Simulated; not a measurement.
# KCaF3 (Pm-3m): following an unstable mode

Aim: this structure of KCaF3 (Pm-3m) is to be tested for unstable modes, and one is followed downhill.

Method: DFT PBEsol, scalar-relativistic, plane waves, PAW; PAW set soft_1.

This is a report of a sequence of runs, with most program output left out.

## Step 1: The structure

Symmetry: Pm-3m, No. 221, cubic system. The conventional cell has a = 4.407 Å, b = 4.407 Å, c = 4.407 Å, α = 90.00°, β = 90.00°, γ = 90.00°. Nearest to K lie 12 F at 3.12 Å. Nearest to Ca lie 6 F at 2.20 Å. Nearest to F lie 2 Ca at 2.20 Å and 4 K at 3.12 Å. Farther neighbours and most contacts between anions are not listed.

## Step 2: Phonons on a q mesh

The cell comes from relaxations at this level that are not shown. Stability and thermal properties need the whole zone. Linear response on a 4×4×4 q mesh gives force constants as far as a supercell of that size would, and the tensors from the zone-centre run are typed in so that the long-range dipole term is interpolated apart.

input.yaml

```yaml
crystal:
  lattice:
    - [4.4069609864, 0.0, 0.0]
    - [0.0, 4.4069609864, 0.0]
    - [0.0, 0.0, 4.4069609864]
  atoms:
    - { symbol: K, position: [0.5, 0.5, 0.5] }
    - { symbol: Ca, position: [0.0, 0.0, 0.0] }
    - { symbol: F, position: [0.0, 0.5, 0.0] }
    - { symbol: F, position: [0.0, 0.0, 0.5] }
    - { symbol: F, position: [0.5, 0.0, 0.0] }
kpoints:
  mp_grid: { grid: [8, 8, 8] }
hamiltonian:
  xc: pbesol
  pseudopotentials: { kind: paw, paw: { folder: soft_1 }, xc_functional: pbe }
scf:
  occupations: { method: fixed }
output:
  eigenvalues: true
phonons:
  method: dfpt
  qmesh: [4, 4, 4]
  temperatures: { t_max: 1000, t_step: 50 }
  qpath:
    path:
      - [[0.0, 0.0, 0.0], [0.0, 0.5, 0.0], [0.5, 0.5, 0.0], [0.0, 0.0, 0.0], [0.5, 0.5, 0.5], [0.0, 0.5, 0.0]]
      - [[0.5, 0.5, 0.5], [0.5, 0.5, 0.0]]
    npoints: 10
  non_analytic_term:
    high_frequency_dielectric_tensor: [[2.0829, 0.0, 0.0], [0.0, 2.0829, 0.0], [0.0, 0.0, 2.0829]]
    born_effective_charges:
      - { species: K, tensor: [[1.1857, 0.0, 0.0], [0.0, 1.1857, 0.0], [0.0, 0.0, 1.1857]] }
      - { species: Ca, tensor: [[2.3294, 0.0, 0.0], [0.0, 2.3294, 0.0], [0.0, 0.0, 2.3294]] }
      - { species: F, tensor: [[-0.9114, 0.0, 0.0], [0.0, -1.6924, 0.0], [0.0, 0.0, -0.9114]] }
      - { species: F, tensor: [[-0.9114, 0.0, 0.0], [0.0, -0.9114, 0.0], [0.0, 0.0, -1.6924]] }
      - { species: F, tensor: [[-1.6924, 0.0, 0.0], [0.0, -0.9114, 0.0], [0.0, 0.0, -0.9114]] }
    source: "zone-centre run at this cell"
```

Run with:

```sh
> dft run input.yaml --threads 4 --pin off --max-ram 10240MiB --backend cpu --events-out ev --progress --plain --runs-dir out
```

The job ended after 12 min (4 threads of Arm Neoverse V1, shared host; peak memory 2.5 GiB; 47 min of CPU time).

This step gave:

```
gap on the k-mesh                                       : 6.257 eV
volume per atom                                         : 17.12 Å³
sum-rule residual before enforcement                    : 8.75e-4 eV/Å²
lowest frequency on the path                            : -97.05 cm⁻¹
point group                                             : m-3m
highest frequency on the path or at a solved wavevector : 511.1 cm⁻¹
highest optical mode at the zone centre (no LO-TO term) : 421.5 cm⁻¹
lowest optical zone-centre mode                         : -49.39 cm⁻¹
lowest mode on the q mesh (acoustic modes at Γ apart)   : -97.05 cm⁻¹
```

Frequencies (cm⁻¹) solved at each irreducible wavevector; negative means imaginary. Frequencies by wavevector, by row:

```
q in reciprocal lattice units  star  mode 1  mode 2  mode 3  mode 4  mode 13  mode 14  mode 15
                        0 0 0     1   -49.4   -49.4   -49.4       0    421.5    421.5    421.5
                     0 0 0.25     6   -42.8   -42.8    29.6    29.6    421.2    421.2    490.2
                     0 0 -0.5     3   -32.8   -32.8    27.2    27.2      421      421    448.7
                  0 0.25 0.25    12   -58.5   -32.2   -31.6    49.1    409.1      421    493.9
                  0 0.25 -0.5    12   -69.1   -33.6      -7    15.1    398.5    420.8    473.3
                  0 -0.5 -0.5     3   -95.8   -52.3   -52.3    35.2    383.6    420.5      470
               0.25 0.25 0.25     8   -55.4   -52.4   -52.4    24.9    408.8    408.8    499.1
               0.25 0.25 -0.5    12   -72.5   -63.9   -40.9   -29.9    394.5    408.5    487.5
               0.25 -0.5 -0.5     6   -96.4   -68.7   -68.7    -7.2    383.4    402.4    485.5
               -0.5 -0.5 -0.5     1     -97     -97     -97   -30.2    383.3    383.3    486.2
```

Interpolated from a 4×4×4 q mesh, with the LO-TO term (at Γ the limit along the path; where Γ stands inside the path, tables give the limit on arrival). The phonon branches at the labelled points (cm⁻¹):

```
    point  branch 1  branch 2  branch 3  branch 4  branch 12  branch 13  branch 14  branch 15
        Γ       -49       -49         0         0        219        422        422        511
  halfway       -43       -43        30        30        270        421        421        490
        X       -33       -33        27        27        348        421        421        449
  halfway       -69       -34        -7        15        334        398        421        473
        M       -96       -52       -52        35        319        384        420        470
  halfway       -58       -32       -32        49        266        409        421        494
        Γ       -49       -49         0         0        219        422        422        511
  halfway       -55       -52       -52        25        262        409        409        499
        R       -97       -97       -97       -30        303        383        383        486
  halfway       -72       -64       -41       -30        323        394        408        488
        X       -33       -33        27        27        348        421        421        449
jump to R       -97       -97       -97       -30        303        383        383        486
  halfway       -96       -69       -69        -7        312        383        402        486
        M       -96       -52       -52        35        319        384        420        470
```

Symmetry leaves 10 wavevectors to solve. The lowest mode among them, the acoustic zeros apart, lies at q = (-0.5, -0.5, -0.5) and is imaginary, 97.0i cm⁻¹, so the energy falls along it.

## Step 3: The mode frozen in, largest atomic shift 0 Å

The mode followed lies at q = (-0.5, -0.5, -0.5) with frequency 97.0i cm⁻¹ and is 3-fold degenerate, the softest among the wavevectors solved. At small amplitude the distorted cell has space group no. 140 by a symmetry search on the positions. The undistorted cell that holds it gives the zero of energy on the same k mesh.

System of this step: KCaF3. The structure is cubic, space group Pm-3m (No. 221). The conventional cell has a = 4.407 Å, b = 4.407 Å, c = 4.407 Å, α = 90.00°, β = 90.00°, γ = 90.00°. Nearest to K lie 12 F at 3.12 Å. Nearest to Ca lie 6 F at 2.20 Å. F has 2 Ca at 2.20 Å and 4 K at 3.12 Å nearest. Farther neighbours and most contacts between anions are not listed.

input.yaml

```yaml
crystal:
  lattice:
    - [4.4069609864, 4.4069609864, 0.0]
    - [4.4069609864, 0.0, 4.4069609864]
    - [4.4069609864, 0.0, -4.4069609864]
  atoms:
    - { symbol: K, position: [0.5, 0.25, 0.75] }
    - { symbol: K, position: [0.5, 0.75, 0.25] }
    - { symbol: Ca, position: [0.0, 0.0, 0.0] }
    - { symbol: Ca, position: [0.0, 0.5, 0.5] }
    - { symbol: F, position: [0.5, 0.75, 0.75] }
    - { symbol: F, position: [0.5, 0.25, 0.25] }
    - { symbol: F, position: [0.0, 0.25, 0.75] }
    - { symbol: F, position: [0.0, 0.75, 0.25] }
    - { symbol: F, position: [0.0, 0.25, 0.25] }
    - { symbol: F, position: [0.0, 0.75, 0.75] }
kpoints:
  mp_grid: { grid: [6, 6, 6] }
hamiltonian:
  xc: pbesol
  pseudopotentials: { kind: paw, paw: { folder: soft_1 }, xc_functional: pbe }
scf:
  occupations: { method: gaussian, width: 0.02 }
output:
  forces: true
  stress: true
  eigenvalues: true
```

Wall time 3 s (4 threads); peak memory 0.55 GiB; 11 s of CPU time.

This step gave:

| Property | Result |
| --- | --- |
| pressure | -0.002238 GPa |
| energy from the undistorted cell | 0 meV/atom |

At this level the gap is 6.26 eV on the k-mesh of the self-consistent run, which can miss the band edges.

## Step 4: The mode frozen in, largest atomic shift 0.45 Å

The atoms are moved along the unstable eigenvector, the largest shift by 0.45 Å, with the cell fixed.

input.yaml, the sections that differ from step 3:

```yaml
crystal:
  lattice:
    - [4.4069609864, 4.4069609864, 0.0]
    - [4.4069609864, 0.0, 4.4069609864]
    - [4.4069609864, 0.0, -4.4069609864]
  atoms:
    - { symbol: K, position: [0.5, 0.25, 0.75] }
    - { symbol: K, position: [0.5, 0.75, 0.25] }
    - { symbol: Ca, position: [0.0, 0.0, 0.0] }
    - { symbol: Ca, position: [0.0, 0.5, 0.5] }
    - { symbol: F, position: [0.5, 0.6989444085, 0.8010555915] }
    - { symbol: F, position: [0.5, 0.3010555915, 0.1989444085] }
    - { symbol: F, position: [0.1021111831, 0.1989444085, 0.6989444085] }
    - { symbol: F, position: [-0.1021111831, 0.8010555915, 0.3010555915] }
    - { symbol: F, position: [0.0, 0.25, 0.25] }
    - { symbol: F, position: [0.0, 0.75, 0.75] }
# kpoints, hamiltonian, scf, output: as in step 3
```

The job ended after 5.3 s (4 threads; peak memory 0.61 GiB; 20 s of CPU time).

Numbers from this step:

```
pressure                         : -1.134 GPa
gap on the k-mesh                : 6.403 eV
energy from the undistorted cell : -15.88 meV/atom
```

The energy, extrapolated to zero smearing, is -15.88 meV/atom against the undistorted cell.

The run ends at a pressure of -1.13 GPa, with forces up to 0.064 eV/Å.

## Step 5: Energy along the mode, all amplitudes (two of the runs are shown above)

An imaginary frequency means negative curvature, so the energy should fall and then rise again as anharmonic terms take over.

This step gave:

| Quantity | Value |
| --- | --- |
| depth at the lowest point sampled | 15.88 meV/atom |
| largest atomic shift at that point | 0.45 Å |

The energy from the parent by largest atomic shift:

```
largest atomic shift (Å)  energy from the parent (meV/atom)
                   0.000                                  0
                   0.040                              -0.21
                   0.080                             -0.831
                   0.140                              -2.47
                   0.220                              -5.73
                   0.320                              -10.6
                   0.450                              -15.9
                   0.600                              -14.7
```

Displacement at unit largest shift by atom:

```
atom  x (Å)  y (Å)  z (Å)  size
  K1   0.00   0.00   0.00  0.00
  K2   0.00   0.00   0.00  0.00
 Ca3   0.00   0.00   0.00  0.00
 Ca4   0.00   0.00   0.00  0.00
  F5   0.00   0.00  -1.00  1.00
  F6   0.00   0.00   1.00  1.00
  F7   0.00   1.00   0.00  1.00
  F8   0.00  -1.00   0.00  1.00
  F9   0.00   0.00   0.00  0.00
 F10   0.00   0.00   0.00  0.00
```

The lowest of the steps tried is at 0.45 Å, 15.9 meV/atom below the parent; the bottom of the well need not coincide with a step.

## Step 6: Relaxing from the distorted cell

Starting from the lowest point found, all atoms and the cell are let go, so that strain and other modes of the same symmetry can join in.

Changes to input.yaml since step 4:

```diff
@@ -22,3 +22,3 @@
 scf:
-  occupations: { method: gaussian, width: 0.02 }
+  occupations: { method: fixed }
 output:
@@ -27 +27,6 @@
   eigenvalues: true
+relax:
+  adjacent_minimum: "off"
+  f_tol: 0.002
+  max_steps: 120
+  cell: { stress_tol: 0.03 }
```

The job ended after 30 s (4 threads; peak memory 0.64 GiB; 2 min of CPU time).

Relaxation path:

```
step  energy less that of the first step (eV)  largest force component (eV/Å)  pressure (GPa)  volume (Å³)
   1                                   0.0000                          0.0636           -1.13       171.18
   2                                  -0.0472                          0.0546           -0.07       166.81
   3                                  -0.0611                          0.0111            0.09       165.01
   4                                  -0.0607                          0.0007            0.00       165.41
  5*                                  -0.0545                          0.0005           -0.09       165.41
   6                                  -0.0552                          0.0006           -0.01       165.07
  7*                                  -0.0546                          0.0006           -0.01       165.07
```

Relaxation steps marked * repeat the geometry before them on a plane-wave basis chosen anew for their cell, so energy and pressure can jump there.

Forces are held to the 16 operations that the run works with; a distortion that breaks them can't arise in this run.

```
conventional cell, symmetrised  before  after  change
                         a (Å)   6.232  6.099  -2.1 %
                         b (Å)   6.232  6.099  -2.1 %
                         c (Å)   8.814  8.875  +0.7 %
              volume (Å³/atom)   17.12  16.51  -3.6 %
```

The atoms that moved most (Å, as changes of fractional coordinates times the final cell):

```
atom     dx      dy      dz  length
  F7  0.000   0.124   0.000   0.124
  F6  0.000   0.000   0.124   0.124
  F8  0.000  -0.124   0.000   0.124
  F5  0.000   0.000  -0.124   0.124
```

The relaxed structure:

```cif
data_structure
_symmetry_space_group_name_H-M 'P 1'
_symmetry_Int_Tables_number 1
_cell_length_a 6.1879
_cell_length_b 6.1879
_cell_length_c 6.1879
_cell_angle_alpha 88.370
_cell_angle_beta 59.055
_cell_angle_gamma 59.055
_cell_volume 165.07
loop_
_atom_site_label
_atom_site_type_symbol
_atom_site_fract_x
_atom_site_fract_y
_atom_site_fract_z
_atom_site_occupancy
K1 K 0.50000 0.25000 0.75000 1
K2 K 0.50000 0.75000 0.25000 1
Ca3 Ca 0.00000 0.00000 0.00000 1
Ca4 Ca 0.00000 0.50000 0.50000 1
F5 F 0.50000 0.68455 0.81545 1
F6 F 0.50000 0.31545 0.18455 1
F7 F 0.13089 0.18455 0.68455 1
F8 F 0.86911 0.81545 0.31545 1
F9 F 0.00000 0.25000 0.25000 1
F10 F 0.00000 0.75000 0.75000 1
```

This step gave:

- pressure: -0.01015 GPa
- gap on the k-mesh: 6.612 eV
- volume per atom: 16.51 Å³

The distorted start has space group I4/mcm; the relaxation ends in I4/mcm.

## Step 7: The new phase in its own primitive cell

The relaxed structure is symmetrised, reduced to its primitive cell and relaxed tightly, as its phonons need.

input.yaml, the sections that differ from step 6:

```yaml
crystal:
  lattice:
    - [-3.0496240788, 3.0496240788, 4.437291046]
    - [3.0496240788, -3.0496240788, 4.437291046]
    - [3.0496240788, 3.0496240788, -4.437291046]
  atoms:
    - { symbol: K, position: [0.75, 0.25, 0.5] }
    - { symbol: K, position: [0.25, 0.75, 0.5] }
    - { symbol: Ca, position: [0.0, 0.0, 0.0] }
    - { symbol: Ca, position: [0.5, 0.5, 0.0] }
    - { symbol: F, position: [0.8154460801, 0.6845539199, 0.5] }
    - { symbol: F, position: [0.1845539199, 0.3154460801, 0.5] }
    - { symbol: F, position: [0.6845539199, 0.1845539199, 0.8691078398] }
    - { symbol: F, position: [0.3154460801, 0.8154460801, 0.1308921602] }
    - { symbol: F, position: [0.25, 0.25, 0.0] }
    - { symbol: F, position: [0.75, 0.75, 0.0] }
relax:
  adjacent_minimum: "off"
  f_tol: 0.001
  max_steps: 60
  cell: { stress_tol: 0.01 }
# kpoints, hamiltonian, scf, output: as in step 6
```

Elapsed: 17 s, on 4 threads; peak memory 0.63 GiB; 66 s of CPU time.

Little changed from the start: no atom moved by 0.005 Å and no cell edge by 0.1 %.

Numbers from this step:

| Item | Value |
| --- | --- |
| pressure | -0.002326 GPa |
| volume per atom | 16.50 Å³ |
| direct gap on mesh | 6.612 eV |

The largest force component left is 0.045 meV/Å and the pressure is -0.002 GPa, within the tolerances set. The cell now holds 16.50 Å³/atom.

(Continued in part 2 of 2.)

[Logs are printed without paths, hosts, clocks, repeated set-up lines and the standing remarks that a program may print on its own settings, such as how far it seeks lower states.]

[Hosts, paths, dates, database ids (printed as entryN), source tags and the programs' standing remarks are cut or masked in the printed files.]
